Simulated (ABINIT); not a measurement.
Related calculations, starting from LiH (Fm-3m).

The database entry behind the starting cell differs from later determinations by our own check (the deuteride, about 0.2 % short), so it need not match the best structure at ambient conditions.

```xyz
2
Lattice="0.0000 2.0368 2.0368 2.0368 0.0000 2.0368 2.0368 2.0368 0.0000" Properties=species:S:1:pos:R:3 pbc="T T T"
Li    0.0000    0.0000    0.0000
H     2.0368    2.0368    2.0368
```

The cell and positions come from the Crystallography Open Database and are kept as given unless a step says otherwise.

Binding of the lowest exciton below the direct gap on several meshes. The term is the screened Coulomb energy of one cell of the mesh. Program: ABINIT 10.8.3.

```
     run  mesh cell's Coulomb term (eV)  binding (eV)
12×12×12                           0.31         0.323
   8×8×8                          0.465         0.475
   6×6×6                         0.6199         0.623
```

Question: Fit the values against the mesh cell's Coulomb term by a straight line and predict the withheld run, 10×10×10 (mesh cell's Coulomb term = 0.372). How good is the prediction?

Least squares: the means are x = 0.465 and y = 0.474 eV; Σ(x − x̄)(y − ȳ) = 0.0465 and Σ(x − x̄)² = 0.04804, so the slope is 0.9679.

binding: 0.024 +0.9679 x eV, with an r.m.s. residual of 0.001 eV. It predicts 0.384 eV; the run gave 0.384 eV, a miss of +0.000 eV, 0 % of the range of the series. The prediction is good.

The binding follows the mesh's own term while the mesh is too coarse to resolve the exciton, and levels off only beyond that, so no converged binding can be read from this line.

Limits: not at the basis limit.

Wall times in the study that this comes from, which may hold more runs than are used here (ABINIT, PBE, LiH, 2 atoms, cutoff 33 Ha), all on 8 MPI ranks of Arm Neoverse V2, shared host:

| run | k-mesh | bands | empty bands | screening cutoff | wall time |
| --- | --- | --- | --- | --- | --- |
| SCF | 8×8×8 | – | – | – | 1.8 s |
| states at fixed density | 6×6×6 | 48 | – | – | 3.5 s |
| BSE | 6×6×6 | 3 | 1 | 3 Ha | 1.9 s |
| states at fixed density | 8×8×8 | 14 | – | – | 1.6 s |
| BSE | 8×8×8 | 3 | 1 | 3 Ha | 7 s |
| states at fixed density | 10×10×10 | 14 | – | – | 1.9 s |
| BSE | 10×10×10 | 3 | 1 | 3 Ha | 35 s |
| states at fixed density | 12×12×12 | 14 | – | – | 2.3 s |
| BSE | 12×12×12 | 3 | 1 | 3 Ha | 2.5 min |

Each time is that of one step. Some steps read the files of earlier runs, which need not all be listed here.

[Paths, hosts, dates, memory and timing lines, banners, echoed tables and standing remarks are left out of the program output.]

[Logs are printed without paths, hosts, clocks, repeated set-up lines and the standing remarks that a program may print on its own settings, such as how far it seeks lower states.]

[Runs of the session that timed out or met a known fault of the program may be left out.]

[Hosts, paths, dates, database ids (printed as entryN), source tags and the programs' standing remarks are cut or masked in the printed files.]

[G0W0 gaps are taken among the corrected bands and points alone; a level outside them can change the order at an edge.]

[Where the unnamed code stands beside ABINIT at settings called matched, ABINIT's density can come from a denser mesh and the files from another edition; pairs whose starting gaps differed by over 0.03 eV were left out, so agreement reads better than it is.]
